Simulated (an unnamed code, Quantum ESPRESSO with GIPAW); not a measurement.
**45Sc and 35Cl NMR of ScCl3, calculated**

Wanted: NMR shieldings and quadrupolar couplings for each site of ScCl3.

Main program and level: Quantum ESPRESSO with GIPAW 8.0dev (patched build); DFT, PBE, plane-wave PAW (pslibrary 1.0.0 recipes), scalar-relativistic, GIPAW; a patched development version of the program.

### 1. Set-up

Symmetry: R-3, No. 148, trigonal system. The conventional cell has a = 6.489 Å, b = 6.489 Å, c = 20.397 Å, α = 90.00°, β = 90.00°, γ = 120.00°. Nearest to Sc lie 6 Cl at 2.51 Å. Cl has 2 Sc at 2.51 Å nearest. Farther neighbours and most contacts between anions are not listed.

The cell is an entry of the Crystallography Open Database; it need not be the form that is stable at ambient conditions.

This structure had its atoms and cell relaxed beforehand (DFT, PBE, plane-wave PAW, default files (PAW set soft_2), scalar-relativistic, the unnamed code), starting from the database entry, since shieldings follow bond lengths closely.

### 2. The SCF step

GIPAW is a response on top of the ground state, so the wavefunctions come first. Their errors pass straight into the induced current, hence the tight threshold. No empty states are asked for: the response is solved without them. The mesh has a spacing of 0.39 Å⁻¹ at most. The PAW files were made with ld1.x from the pslibrary 1.0.0 recipes, with GIPAW reconstruction switched on.

Input file scf.in:

```
&control
  calculation = 'scf'
  prefix = 'x'
  outdir = './tmp/'
  pseudo_dir = './'
/
&system
  ibrav = 0
  nat = 8
  ntyp = 2
  ecutwfc = 60
  ecutrho = 410
  nbnd = 32
/
&electrons
  conv_thr = 1.0d-10
  mixing_beta = 0.7
  electron_maxstep = 100
/
ATOMIC_SPECIES
  Sc 44.956 Sc.pbe-spn-kjpaw_psl.1.0.0-gipaw.UPF
  Cl 35.450 Cl.pbe-n-kjpaw_psl.1.0.0-gipaw.UPF
CELL_PARAMETERS angstrom
  3.24453632 1.87323392 6.79908152
  -3.24453632 1.87323392 6.79908152
  0.00000000 -3.74646783 6.79908152
ATOMIC_POSITIONS crystal
  Sc 0.33331790 0.33331790 0.33331790
  Sc 0.66668210 0.66668210 0.66668210
  Cl 0.70155529 0.43852197 0.07007301
  Cl 0.07007301 0.70155529 0.43852197
  Cl 0.43852197 0.07007301 0.70155529
  Cl 0.29844471 0.56147803 0.92992699
  Cl 0.92992699 0.29844471 0.56147803
  Cl 0.56147803 0.92992699 0.29844471
K_POINTS automatic
  3 3 3 0 0 0
```

Command:

```bash
$ mpirun -np 4 pw.x -nk 4 -in scf.in > scf.out
```

Log:

```text
using ibrav=0 with symmetry is DISCOURAGED, use correct ibrav instead

     bravais-lattice index     =            0
     lattice parameter (alat)  =      14.6699  a.u.
     unit-cell volume          =    1673.1803 (a.u.)^3
     number of atoms/cell      =            8
     number of atomic types    =            2
     number of electrons       =        64.00
     number of Kohn-Sham states=           32
     kinetic-energy cutoff     =      60.0000  Ry
     charge density cutoff     =     410.0000  Ry
     scf convergence threshold =      1.0E-10
     mixing beta               =       0.7000
     number of iterations used =            8  plain     mixing
     Exchange-correlation= SLA-PW-PBX-PBC
                           (   1   4   3   4   0   0   0)
[...]
Sc               11.00    44.95600     Sc( 1.00)
     Cl                7.00    35.45000     Cl( 1.00)

      6 Sym. Ops., with inversion, found
[...]
number of k points=     6
[...]
Dense  grid:   234665 G-vectors     FFT dimensions: (  96,  96,  96)

     Smooth grid:   105045 G-vectors     FFT dimensions: (  75,  75,  75)

     Check: negative core charge=   -0.000004

     Initial potential from superposition of free atoms

     starting charge      63.9948, renormalised to      64.0000
     Starting wfcs are   44 randomized atomic wfcs

     Self-consistent Calculation

     iteration #  1     ecut=    60.00 Ry     beta= 0.70
     Davidson diagonalization with overlap
     ethr =  1.00E-02,  avg # of iterations =  1.3

     Threshold (ethr) on eigenvalues was too large:
     Diagonalizing with lowered threshold

     Davidson diagonalization with overlap
     ethr =  6.22E-04,  avg # of iterations =  4.2

     total energy              =    -791.01029258 Ry
     estimated scf accuracy    <       0.32698955 Ry

     iteration #  2     ecut=    60.00 Ry     beta= 0.70
     Davidson diagonalization with overlap
     ethr =  5.11E-04,  avg # of iterations = 11.2

     total energy              =    -791.06256805 Ry
     estimated scf accuracy    <       0.32888861 Ry

     iteration #  3     ecut=    60.00 Ry     beta= 0.70
[...]
total energy              =    -791.06126963 Ry
     estimated scf accuracy    <       0.05577433 Ry

[...]
c_bands: 1 eigenvalues not converged on the other pools
[...]
total energy              =    -791.15381188 Ry
[...]
iteration # 25     ecut=    60.00 Ry     beta= 0.70
     Davidson diagonalization with overlap
     ethr =  2.22E-11,  avg # of iterations =  7.5

     total energy              =    -791.15381189 Ry
     estimated scf accuracy    <          3.9E-09 Ry

     iteration # 26     ecut=    60.00 Ry     beta= 0.70
     Davidson diagonalization with overlap
     ethr =  6.11E-12,  avg # of iterations =  7.7

     End of self-consistent calculation
     [one-electron energies left out]

!    total energy              =    -791.15381189 Ry
     total all-electron energy =     -8596.142875 Ry
     estimated scf accuracy    <          3.7E-11 Ry

     The total energy is the sum of the following terms:
     one-electron contribution =    -244.02622298 Ry
     hartree contribution      =     139.88665817 Ry
     xc contribution           =     -99.96704918 Ry
     ewald contribution        =    -193.86782552 Ry
     one-center paw contrib.   =    -393.17937237 Ry

     convergence has been achieved in  26 iterations
[...]
JOB DONE.
```

It took 3.5 min on 4 MPI ranks of Arm Neoverse V1, shared host; peak memory 1.6 GiB; 14 min of CPU time.

It converged in 26 cycles to an estimated accuracy of 4e-11 Ry, on 6 irreducible k-points.

### 3. Shieldings

The job finds the current that a weak uniform field induces (applied as a long wave, q_gipaw) and the field that this current makes at each nucleus. On atoms with p or d valence electrons much of the paramagnetic part arises close to the nucleus, where the PAW partial waves rebuild the true states. pawproj makes the reconstruction use the PAW data sets' own projectors.

Input file nmr.in:

```
&inputgipaw
  job = 'nmr'
  prefix = 'x'
  tmp_dir = './tmp/'
  restart_mode = 'from_scratch'
  verbosity = 'low'
  q_gipaw = 0.01
  spline_ps = .true.
  conv_threshold = 1.0d-14
  use_nmr_macroscopic_shape = .true.
  pawproj(1) = .true.
  pawproj(2) = .true.
/
```

Command:

```bash
$ mpirun -np 4 gipaw.x -nk 2 -in nmr.in > nmr.out
```

Log:

```text
[banner, memory and clock lines left out]
[a note of our patched build left out]

     Parallelizing q-star over 1 images

     IMPORTANT: XC functional enforced from input :
     Exchange-correlation= PBE
                           (   1   4   3   4   0   0   0)
     Any further DFT definition will be discarded
     Please, verify this is what you really want

     Check: negative core charge=   -0.000004
[...]
WARNING: some symmetry operations do not permute x, y and z, so the susceptibility and the shape term are
     wrong: all shieldings move alike (in wurtzite BN nosym gave 13 and 6 ppm more at 3 and 6 points an axis).
     Run pw.x with nosym, and raise the mesh until the susceptibility stays

     alpha_pv=     96.0792 eV

     spline_ps is .false., expect some extrapolation errors

     q-space interpolation up to    72.00 Rydberg

     GIPAW job: nmr
     NMR macroscopic correction: yes
             0.6667          0.0000          0.0000
             0.0000          0.6667          0.0000
             0.0000          0.0000          0.6667
[...]
Computing the magnetic susceptibility     isolve=0    ethr=  0.1000E-13
     Starting from scratch
     k-point #    1 of     3      pool #  1    cpu time:       2.5
[...]
End of magnetic susceptibility calculation

     f-sum rule (1st term):
           -69.0688          0.0000         -0.0000
            -0.0000        -69.0688          0.0000
            -0.0000          0.0000        -69.0702

     f-sum rule (2nd term):
            -1.5808         -0.0000          0.0000
             0.0000         -1.5808          0.0000
            -0.0000          0.0000         -1.5744

     f-sum rule (should be   -70.6351):
           -70.6495         -0.0000         -0.0000
             0.0000        -70.6495          0.0000
            -0.0000          0.0000        -70.6446

[... susceptibilities left out ...]
     Contributions to the NMR chemical shifts: -------------------------------

     Macroscopic shape contribution in ppm:                    5.59
             5.7369         -0.0000          0.0000
             0.0000          5.7369         -0.0000
            -0.0000         -0.0000          5.2986

     Core contribution in ppm:

     Atom  1  Sc  pos: ( -0.000000  0.000000  0.875796)  core sigma:        1337.12
     Atom  2  Sc  pos: (  0.000000  0.000000  1.751713)  core sigma:        1337.12
     Atom  3  Cl  pos: (  0.109935  0.241288  1.059894)  core sigma:        1050.85
     Atom  4  Cl  pos: ( -0.263929 -0.025437  1.059894)  core sigma:        1050.85
     Atom  5  Cl  pos: (  0.153994 -0.215850  1.059894)  core sigma:        1050.85
     Atom  6  Cl  pos: ( -0.109935 -0.241288  1.567615)  core sigma:        1050.85
     Atom  7  Cl  pos: (  0.263929  0.025437  1.567615)  core sigma:        1050.85
     Atom  8  Cl  pos: ( -0.153994  0.215850  1.567615)  core sigma:        1050.85

     Bare contribution in ppm:

     Atom  1  Sc  pos: ( -0.000000  0.000000  0.875796)  bare sigma:        -103.25
[...]
Atom  2  Sc  pos: (  0.000000  0.000000  1.751713)  bare sigma:        -103.25
[...]
Atom  3  Cl  pos: (  0.109935  0.241288  1.059894)  bare sigma:          34.60
[...]
Atom  4  Cl  pos: ( -0.263929 -0.025437  1.059894)  bare sigma:          34.60
[...]
Atom  5  Cl  pos: (  0.153994 -0.215850  1.059894)  bare sigma:          34.60
[...]
Atom  6  Cl  pos: ( -0.109935 -0.241288  1.567615)  bare sigma:          34.60
[...]
Atom  7  Cl  pos: (  0.263929  0.025437  1.567615)  bare sigma:          34.60
[...]
Atom  8  Cl  pos: ( -0.153994  0.215850  1.567615)  bare sigma:          34.60
[...]
Diamagnetic contribution in ppm:

     Atom  1  Sc  pos: ( -0.000000  0.000000  0.875796)  dia sigma:         -10.11
[...]
Atom  2  Sc  pos: (  0.000000  0.000000  1.751713)  dia sigma:         -10.11
[...]
Atom  3  Cl  pos: (  0.109935  0.241288  1.059894)  dia sigma:          -8.27
[...]
Atom  4  Cl  pos: ( -0.263929 -0.025437  1.059894)  dia sigma:          -8.27
[...]
Atom  5  Cl  pos: (  0.153994 -0.215850  1.059894)  dia sigma:          -8.27
[...]
Atom  6  Cl  pos: ( -0.109935 -0.241288  1.567615)  dia sigma:          -8.27
[...]
Atom  7  Cl  pos: (  0.263929  0.025437  1.567615)  dia sigma:          -8.27
[...]
Atom  8  Cl  pos: ( -0.153994  0.215850  1.567615)  dia sigma:          -8.27
[...]
Paramagnetic contribution in ppm:

     Atom  1  Sc  pos: ( -0.000000  0.000000  0.875796)  para sigma:        -414.10
[...]
Atom  2  Sc  pos: (  0.000000  0.000000  1.751713)  para sigma:        -414.10
[...]
Atom  3  Cl  pos: (  0.109935  0.241288  1.059894)  para sigma:        -803.46
[...]
Atom  4  Cl  pos: ( -0.263929 -0.025437  1.059894)  para sigma:        -803.46
[...]
Atom  5  Cl  pos: (  0.153994 -0.215850  1.059894)  para sigma:        -803.46
[...]
Atom  6  Cl  pos: ( -0.109935 -0.241288  1.567615)  para sigma:        -803.46
[...]
Atom  7  Cl  pos: (  0.263929  0.025437  1.567615)  para sigma:        -803.46
[...]
Atom  8  Cl  pos: ( -0.153994  0.215850  1.567615)  para sigma:        -803.46
[...]
Paramagnetic US occ-occ contribution in ppm:

     Atom  1  Sc  pos: ( -0.000000  0.000000  0.875796)  para_oo sigma:          -1.92
[...]
Atom  2  Sc  pos: (  0.000000  0.000000  1.751713)  para_oo sigma:          -1.92
[...]
Atom  3  Cl  pos: (  0.109935  0.241288  1.059894)  para_oo sigma:           6.06
[...]
Atom  4  Cl  pos: ( -0.263929 -0.025437  1.059894)  para_oo sigma:           6.06
[...]
Atom  5  Cl  pos: (  0.153994 -0.215850  1.059894)  para_oo sigma:           6.06
[...]
Atom  6  Cl  pos: ( -0.109935 -0.241288  1.567615)  para_oo sigma:           6.06
[...]
Atom  7  Cl  pos: (  0.263929  0.025437  1.567615)  para_oo sigma:           6.06
[...]
Atom  8  Cl  pos: ( -0.153994  0.215850  1.567615)  para_oo sigma:           6.06
[...]
Paramagnetic US L_R Q_R contribution in ppm:

     Atom  1  Sc  pos: ( -0.000000  0.000000  0.875796)  para_lq sigma:        -354.37
[...]
Atom  2  Sc  pos: (  0.000000  0.000000  1.751713)  para_lq sigma:        -354.37
[...]
Atom  3  Cl  pos: (  0.109935  0.241288  1.059894)  para_lq sigma:         136.21
[...]
Atom  4  Cl  pos: ( -0.263929 -0.025437  1.059894)  para_lq sigma:         136.21
[...]
Atom  5  Cl  pos: (  0.153994 -0.215850  1.059894)  para_lq sigma:         136.21
[...]
Atom  6  Cl  pos: ( -0.109935 -0.241288  1.567615)  para_lq sigma:         136.21
[...]
Atom  7  Cl  pos: (  0.263929  0.025437  1.567615)  para_lq sigma:         136.21
[...]
Atom  8  Cl  pos: ( -0.153994  0.215850  1.567615)  para_lq sigma:         136.21
[...]
Total NMR chemical shifts in ppm: ---------------------------------------
     (adopting the Simpson convention for anisotropy and asymmetry)-----------

     Atom  1  Sc  pos: ( -0.000000  0.000000  0.875796)  Total sigma:         458.95
           472.4381          0.0005          0.0000
            -0.0005        472.4381          0.0000
             0.0000          0.0000        431.9879

     Sc      1    anisotropy:    -40.45    eta:    0.0000
[...]
Atom  2  Sc  pos: (  0.000000  0.000000  1.751713)  Total sigma:         458.95
[... its tensor is left out ...]
     Atom  3  Cl  pos: (  0.109935  0.241288  1.059894)  Total sigma:         421.58
           385.6868          0.1498         20.7482
            -0.0026        480.0826         -0.3485
            -8.4631         -0.3566        398.9826

     Cl      3    anisotropy:     87.75    eta:    0.3094
[...]
Atom  4  Cl  pos: ( -0.263929 -0.025437  1.059894)  Total sigma:         421.58
[... its tensor is left out ...]
     Atom  5  Cl  pos: (  0.153994 -0.215850  1.059894)  Total sigma:         421.58
[... its tensor is left out ...]
     Atom  6  Cl  pos: ( -0.109935 -0.241288  1.567615)  Total sigma:         421.58
[... its tensor is left out ...]
     Atom  7  Cl  pos: (  0.263929  0.025437  1.567615)  Total sigma:         421.58
[... its tensor is left out ...]
     Atom  8  Cl  pos: ( -0.153994  0.215850  1.567615)  Total sigma:         421.58
[... its tensor is left out ...]
```

Wall time 21 min (4 MPI ranks); peak memory 1.3 GiB; 84 min of CPU time.

The f-sum rule is met to 0.014 of 70.6 (0.02 %). Converged shieldings require that this miss be small, but a small miss does not prove them. gipaw.x warns that with these symmetry operations the susceptibility and the shape term are unreliable; the other terms are not touched.

From the symmetric part of each tensor, with principal values σ11 ≤ σ22 ≤ σ33: σ_iso is their mean, the span is σ33 − σ11 and the skew 3(σ_iso − σ22)/span. (gipaw.x prints an anisotropy in another convention.)

| site | atom no. | atoms in cell | σ_iso (ppm) | span (ppm) | skew |
| --- | --- | --- | --- | --- | --- |
| Sc | 1 | 2 | 453 | 40 | -1.00 |
| Cl | 3 | 6 | 416.0 | 96.7 | 0.62 |

The printed totals hold a macroscopic shape term of 5.6 ppm, which is taken off the shieldings here and below (some reference lines add a sphere's term back, as they say). It is the term of a spherical sample, from the valence susceptibility, a rough estimate, since the susceptibility converges slowly and lacks part of the PAW terms, above all in hexagonal and trigonal cells. Differences within the crystal don't depend on it, but shieldings of different compounds can't be compared to better than a few ppm without it.

An axis of order three or more runs through Sc, so two principal values coincide and the skew is ±1. In this run the largest span is that of Cl (site symmetry 1), with principal values 377.6, 396.0 and 474.3 ppm.

How the isotropic values are made up (ppm). The core part is that of the free atom's core; bare is the current of the smooth valence states; the last two are what the PAW spheres add to the diamagnetic and the paramagnetic current:

| site | core | bare | reconstruction, dia | reconstruction, para |
| --- | --- | --- | --- | --- |
| Sc | 1337.1 | -103.2 | -10.1 | -770.4 |
| Cl | 1050.8 | 34.6 | -8.3 | -661.2 |

(Continued in part 2 of 2.)

[Banner, clock, file and message-heading lines were taken out of the pw.x and gipaw.x logs.]

[Logs are printed without paths, hosts, clocks, repeated set-up lines and the standing remarks that a program may print on its own settings, such as how far it seeks lower states.]

[Hosts, paths, dates, database ids (printed as entryN), source tags and the programs' standing remarks are cut or masked in the printed files.]

[Where no reference line passes its bar on scatter, no shift is given, so a measured shift of this compound may stand uncompared.]
